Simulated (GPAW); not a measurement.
# Monolayer T-NbTe2: surface electronic structure, part 3 of 5

How far below the vacuum do the levels of monolayer T-NbTe2 lie, and where along the normal do they sit? The plain 1×1 cell leaves out the charge-density wave that the real sheet forms. Spin–orbit coupling is left out of the bands unless a step names it.

GPAW 26.7.0; DFT, PBEsol, PAW datasets of GPAW, plane waves, scalar-relativistic (the session's first sound run).

So far, work function, upper face (eV): step 3 (relaxing the atoms) 4.73.

## (4) Bands by layer

The main run: bands along the zone's path, the DOS and the planar potential.

run.py reads:

```python
import json
import numpy as np
from ase import Atoms
from ase.parallel import paropen
from gpaw import GPAW, PW, FermiDirac, Mixer, MixerDif, setup_paths

setup_paths.insert(0, '.')
atoms = Atoms(['Te', 'Nb', 'Te'],
              cell=[[3.720464, 0.0, 0.0], [-1.860232, 3.222016, 0.0], [0.0, 0.0, 18.636577]],
              scaled_positions=[[0.333333, 0.666667, 0.596051], [-0.0, -0.0, 0.5], [0.666667, 0.333333, 0.403949]],
              pbc=(True, True, True))
params = dict(mode=PW(420),
              xc='PBEsol',
              kpts={'size': (12, 12, 1), 'gamma': True},
              occupations=FermiDirac(0.05),
              nbands=-8,
              maxiter=200,
              txt='gs.txt',
              mixer=Mixer(0.05, 8, 80))
atoms.calc = calc = GPAW(**params)
atoms.get_potential_energy()
ef = calc.get_fermi_level()
nk, ns = len(calc.get_ibz_k_points()), calc.get_number_of_spins()
out = dict(free=atoms.get_potential_energy(force_consistent=True), ef=ef, nel=calc.get_number_of_electrons(), cell=atoms.cell[:], frac=atoms.get_scaled_positions(wrap=False),
           eig=[[calc.get_eigenvalues(k, s) for k in range(nk)] for s in range(ns)], forces=atoms.get_forces(apply_constraint=False))
out['v'] = calc.get_electrostatic_potential().mean(axis=(0, 1))
out['site_potential'] = calc.get_atomic_electrostatic_potentials()
dos = calc.dos(shift_fermi_level=False)
e = ef + np.arange(-30, 12, 0.05)
out['e'], out['dos'] = e - ef, dos.raw_dos(e, width=0.15)
kpts = [[0.333333, 0.333333, 0.0], [0.316667, 0.316667, 0.0], [0.3, 0.3, 0.0], [0.283333, 0.283333, 0.0], ..., [0.35, 0.3, 0.0]]  # list cut here
bands = calc.fixed_density(kpts=kpts, symmetry='off', txt='bands.txt', convergence={'bands': -2})
out['band_e'] = [[bands.get_eigenvalues(k, s) for k in range(len(kpts))] for s in range(ns)]
bands.write('bands.gpw', mode='all')
with paropen('out.json', 'w') as f:
    json.dump(out, f, default=lambda a: a.tolist())
```

Command:

```sh
> gpaw-setup -f PBEsol Te > setup.log
> gpaw-setup -f PBEsol Nb > setup.log
> OMP_NUM_THREADS=1 mpirun -n 4 gpaw python run.py > run.log
```

Numbers of over 12 decimals in the logs are rounded to 6 here.

What it wrote:

```text
__  _  _
 | _ |_)|_||  |
 |__||  | ||/\| - 26.7.0

units:  Angstrom and eV
cores:  4
OpenMP: True

Versions:

Paths:

Git-hashes:

OMP_NUM_THREADS: 1

Environment variables:
  GPAW_CPUPY:          False
  GPAW_DEBUG:          False
  GPAW_MPI_BACKEND:    cgpaw
  GPAW_MPI_OPTIONS:    None
  GPAW_NO_C_EXTENSION: False
  GPAW_NO_GPU_MPI:     False
  GPAW_TRACE:          False
  GPAW_USE_GPUS:       False

Input parameters:
  mode=PW(ecut=420.0),
  kpts=MonkhorstPack(size=(12, 12, 1), gamma=True),
  maxiter=200,
  mixer=Pulay(name='pulay', nmaxold=8, beta=0.05, weight=80, sigma=0.015, g_ss=None),
  nbands=-8,
  occupations=Occupations(name='fermi-dirac', width=0.05, fixmagmom=False),
  xc=XC(name='PBEsol')

Diagonalizing LCAO Hamiltonian
Converting LCAO to pw mode

        Te

       Nb

            Te

Atoms  # Å, Bohr magnetons
|   | symbol |         x |        y |         z |    initial magnetic moments |
|---|--------|-----------|----------|-----------|-----------------------------|
| 0 |     Te | -0.000002 | 2.148012 | 11.108350 | ( 0.0000,  0.0000,  0.0000) |
| 1 |     Nb |  0.000000 | 0.000000 |  9.318288 | ( 0.0000,  0.0000,  0.0000) |
| 2 |     Te |  1.860234 | 1.074004 |  7.528227 | ( 0.0000,  0.0000,  0.0000) |

Unit cell  # Å
| periodic |         x |        y |         z |   lengths |     angles |
|----------|-----------|----------|-----------|-----------|------------|
|      yes |  3.720464 | 0.000000 |  0.000000 |  3.720464 |  90.000000 |
|      yes | -1.860232 | 3.222016 |  0.000000 |  3.720464 |  90.000000 |
|      yes |  0.000000 | 0.000000 | 18.636577 | 18.636577 | 120.000003 |

Number of symmetries: 2
Symmetry operations  # r_c * U_cc + t_c -> r_c
|   | kind |            matrix            |
|---|------|------------------------------|
| 0 |  E   |  1, 0, 0,  0, 1, 0,  0, 0, 1 |
| 1 |  i   | -1, 0, 0,  0,-1, 0,  0, 0,-1 |

BZ-sampling:
  Number of BZ points: 144
  Number of IBZ points: 74

  Monkhorst-Pack size: [12, 12, 1]
  Monkhorst-Pack shift: [0.041667, 0.041667, 0.0]

K-points  # in reciprocal-cell coordinates
|     |                                coordinates |     weight |
|-----|--------------------------------------------|------------|
|   0 | ( -0.00000000,  -0.00000000,   0.00000000) | 0.00694444 |
|   1 | ( -0.00000000,   0.08333333,   0.00000000) | 0.01388889 |
|   2 | ( -0.00000000,   0.16666667,   0.00000000) | 0.01388889 |
|   3 | ( -0.00000000,   0.25000000,   0.00000000) | 0.01388889 |
|   4 | ( -0.00000000,   0.33333333,   0.00000000) | 0.01388889 |
|   5 | ( -0.00000000,   0.41666667,   0.00000000) | 0.01388889 |
|   6 | ( -0.00000000,   0.50000000,   0.00000000) | 0.00694444 |
|   7 | (  0.08333333,  -0.41666667,   0.00000000) | 0.01388889 |
|   8 | (  0.08333333,  -0.33333333,   0.00000000) | 0.01388889 |
|   9 | (  0.08333333,  -0.25000000,   0.00000000) | 0.01388889 |
| ... |                                            |            |
|  73 | (  0.50000000,   0.50000000,   0.00000000) | 0.00694444 |

Plane wave coefficients: 4395
Cutoff: 420.0 eV

Spin-components: 1 (collinear spins)
Bands:           20
Projectors:      16
Spin-degeneracy: 2
Datatype:        complex128

  Storage: CPU
  Wave functions: 104_073_600 bytes (26_018_400 per core)
  Projectors: 119_684_640 bytes (29_921_160 per core)

Parallelization:
  kpt:    4
  domain: 1
  band:   1

Density:
  Valence electrons: 25.0
  Components: 1
  Grid points: [18 18 90]
  Charge: 0.0  # |e|

Potential:
  Grid points: [18 18 90]

species:
  Te:
    name:    Tellurium
    Z:       52.0
    valence: 6
    core:    46
    charge:  0.0  # [|e|]
    compensation charges:
      type: gauss
      rc: 0.36  # [Å]
      lmax: 2
    cutoffs:
      filter: 2.09  # [Å]
      core: 3.17  # [Å]
    projectors
    | kind |    occ | energy [eV] | rcut [Å] |
    |------|--------|-------------|----------|
    |   5s |  2.000 |     -15.132 |    1.180 |
    |   5p |  4.000 |      -5.970 |    1.196 |
    |    s |        |      12.080 |    1.180 |
    |    p |        |      21.241 |    1.196 |
    |    d |        |       0.000 |    1.238 |

    Using partial waves for Te as LCAO basis

  Nb:
    name:    Niobium
    Z:       41.0
    valence: 13
    core:    28
    charge:  0.0  # [|e|]
    compensation charges:
      type: gauss
      rc: 0.40  # [Å]
      lmax: 2
    cutoffs:
      filter: 2.35  # [Å]
      core: 1.51  # [Å]
    projectors
    | kind |    occ | energy [eV] | rcut [Å] |
    |------|--------|-------------|----------|
    |   4s |  2.000 |     -58.318 |    1.323 |
    |   5s |  1.000 |      -4.011 |    1.323 |
    |   4p |  6.000 |     -34.497 |    1.323 |
    |   5p |  0.000 |      -1.086 |    1.323 |
    |   4d |  4.000 |      -3.056 |    1.244 |
    |    d |        |      24.155 |    1.244 |

    Using partial waves for Nb as LCAO basis

Reference energy: -473272.429155  # eV

eigensolver:
  PPCG
  Converge bands: occupied
  niter=2

density mixing:
  Pulay-Mixer
  Linear mixing parameters: 0.05
  Old densities: 8
  Fourier metric: weight=80, sigma=0.015

occupation numbers:
  Fermi-Dirac:
    width: 0.0500  # eV

poisson solver:
  ecut: 3360.0  # eV

xc functional:
  name: PBEsol with 2 nearest neighbor stencil

Initialization done in: 1.475 s

convergence criteria:
- Maximum [total energy] change in last 3 cyles: 0.0005 eV / valence electron
- Maximum integral of absolute [dens]ity change: 0.0001 electrons / valence electron
- Maximum integral of absolute [eigenst]ate change: 4e-08 eV^2 / valence electron
maximum number of iterations: 200

SCF iterations
|iter     |     time |      energy | eigst |  dens |
|---------|----------|-------------|-------|-------|
|iter:   1|       0s |  -20.343865 | +0.02 |       |
|iter:   2|       3s |  -20.055401 | -1.78 | -1.02 |
|iter:   3|       6s |  -19.593101 | -1.30 | -1.08 |
|iter:   4|       9s |  -19.564424 | -1.76 | -1.24 |
|iter:   5|      12s |  -19.403990 | -1.71 | -1.33 |
|iter:   6|      15s |  -19.462479 | -2.11 | -1.64 |
|iter:   7|      18s |  -19.391225 | -2.16 | -1.59 |
|iter:   8|      21s |  -19.392170 | -4.05 | -2.46 |
|iter:   9|      24s |  -19.390699c| -4.01 | -2.37 |
|iter:  10|      26s |  -19.390701c| -5.49 | -3.10 |
|iter:  11|      29s |  -19.390617c| -5.36 | -3.10 |
|iter:  12|      32s |  -19.390609c| -6.35 | -3.72 |
|iter:  13|      35s |  -19.390609c| -7.33 | -4.03c|
|iter:  14|      38s |  -19.390607c| -7.64c| -4.21c|

Converged in 14 steps
SCF loop duration: 40.186 s (2.870 s/step)
Energy contributions relative to reference atoms: (reference = -473272.429155)

Energy contributions:
  Kinetic:          13.586760
  Coulomb:         -18.870499
  Zero:              0.161813
  External:          0.000000
  Xc:              -14.258237
  Entropy:          -0.020889
  Spinorbit:         0.000000
  ----------------------------
  Free energy:     -19.401052
  Extrapolated:    -19.390607

dipole moment: (-6.811211, -11.797362, -0.000530)  # |e|*Ang

Fermi level: -0.341
Eigenvalues  # (at kpt = [-0.000, -0.000, 0.000])
| band index |      eig [eV] | occ [0-2] |
|------------|---------------|-----------|
|          0 |       -55.614 |     2.000 |
|        ... |               |           |
|          2 |       -31.735 |     2.000 |
|          3 |       -31.690 |     2.000 |
|          4 |       -12.650 |     2.000 |
|          5 |       -11.770 |     2.000 |
|          6 |        -5.086 |     2.000 |
|          7 |        -2.530 |     2.000 |
|          8 |        -2.530 |     2.000 |
|          9 |        -2.135 |     2.000 |
|         10 |        -0.315 |     0.745 |
|         11 |        -0.297 |     0.579 |
|         12 |        -0.297 |     0.579 |
|         13 |         0.633 |     0.000 |
|         14 |         0.633 |     0.000 |
|         15 |         3.502 |     0.000 |
|         16 |         3.502 |     0.000 |
|         17 |         3.732 |     0.000 |
|        ... |               |           |
|         19 |         4.773 |     0.000 |

No gap
No difference between direct/indirect transitions

Forces  # eV/Ang
|        x |        y |        z |
|----------|----------|----------|
|  0.00001 | -0.00000 | -0.00173 |  # Te   0
|  0.00000 |  0.00000 |  0.00000 |  # Nb   1
| -0.00001 |  0.00000 |  0.00173 |  # Te   2

Force computation time: 0.179  # s
```

Elapsed: 65 s, on 4 MPI ranks of Arm Neoverse V1, shared host.

This step gave:

| Item | Value |
| --- | --- |
| Fermi energy | -0.3415 eV |
| work function, upper face | 4.727 eV |
| work function, lower face | 4.727 eV |
| DOS at the Fermi level | 2.532 states/eV/cell |

A(k,E), total over k along the path and E. Zero: Fermi level.

Ten even steps from '_' (0.01 eV⁻¹) to '@' (4.46 eV⁻¹), each cell a mean:
```
==::________..++++--..______..--::..--::__________::--::--==
__..----------..________________::::..______________..::..__
____::--==--..____________________........------------..____
++==::......::==++++--......--==++++****++==------====******
******++==------::--==**##**==--::....________________..==++
______::----::........::::::..______________________::--..__
____________::------++@@@@@@**==--::..__________..--..______
______________..::==++..__..========++++++++++++::__________
__________..------++::______..======--::::::::::::__________
______..--::..==**--------------::..::--::......::--________
....----..==**==------++##++----++==----======----==++--::..
%%##++**##==..--....----..----..__--....::--------==++**##%%
::--++**==::--..::--..______..--::..--..----------====++--::
..--::....++**==::______________..--==++::____________..--..
@@++====**==::--::______________::----====--------------++@@
::------..______..----::::::----::______--..__________::--::
______________________......______________::--::::----..____
____________________________________________......__________
____________________________________________________________
____________________________________________________________
____________________________________________________________
____________________________________________________________
```
Columns: k along the path (Å⁻¹) from 0 to 2.66; rows upwards: E (eV) from -7.7 to 3.07.

A(k,E), top over k along the path and E. Zero: Fermi level.

Ten even steps from '_' (0.00 eV⁻¹) to '@' (1.17 eV⁻¹), each cell a mean:
```
--::________..****==..______..==::..--::__________----::::--
__..----------..________________::::..______________....____
______........__________________....____............________
::..________::--++++==::..::==++++++++==--..________..::::::
::--====--------::--++%%@@%%++--::..____________________::::
______....::..______..........______________________..::____
____________....::::--++==++==--::..____________..--..______
______________..----==______--------====++++**++::__________
__________::====--++::______..++++++==::::::::::--__________
______..==--..==**----==----------..--==::......--==..______
..::====::==**==--::::--++--::::==------==++====--++**==::..
@@%%****##==..--....::::..::::..__--......--------==****%%@@
----****==::--::::::..________::::..--..------------==++----
..----....++**--..______________..--++**::..__________..--..
@@++==++##==::--::______________..----========++++======++@@
::--==--..______..::--::::::::--..____..--::________..::--::
______________________......______________----::::----::____
____________________________________________..::..__________
____________________________________________________________
____________________________________________________________
____________________________________________________________
____________________________________________________________
```
Columns: k along the path (Å⁻¹) from 0 to 2.66; rows upwards: E (eV) from -7.7 to 3.07.

A(k,E), middle over k along the path and E. Zero: Fermi level.

Ten even steps from '_' (0.00 eV⁻¹) to '@' (1.82 eV⁻¹), each cell a mean:
```
--::________..----::__________......::..__________......::--
__..--::::::::__________________....__________________..____
__..--**++==::________________________..::==++++++++==..____
****==::....--====::..______..::--==**##%%############@@%%##
######**==----::....::......::::....__________________..==##
____..::--==::..______..::..________________________::::..__
____________::------==@@@@@@++--::::____________..::..______
________________..::--..__..::------====----::::..__________
________________..::..________....................__________
________..____::--................____..________....________
__......__..--::::----++##++------::::::::::::....::::....__
==------::..__......::--..::--..__..____......::::::::::--==
____..::--....__..::..________::::__....::::--------::..____
__________--==--..______________..::----..__________________
::....::::::..--::______________..----::....____________..::
________________..::--::::::----..______..__________________
______________________......______________....____..________
____________________________________________________________
____________________________________________________________
____________________________________________________________
____________________________________________________________
____________________________________________________________
```
Columns: k along the path (Å⁻¹) from 0 to 2.66; rows upwards: E (eV) from -7.7 to 3.07.

[end of part 3 of 5]

[Logs are printed without paths, hosts, clocks, repeated set-up lines and the standing remarks that a program may print on its own settings, such as how far it seeks lower states.]

[Hosts, paths, dates, database ids (printed as entryN), source tags and the programs' standing remarks are cut or masked in the printed files.]

[Maps of the electrostatic potential energy from the unnamed code leave out the sawtooth potential of an applied field or a dipole correction, so their vacuum need not be flat; work functions include it.]
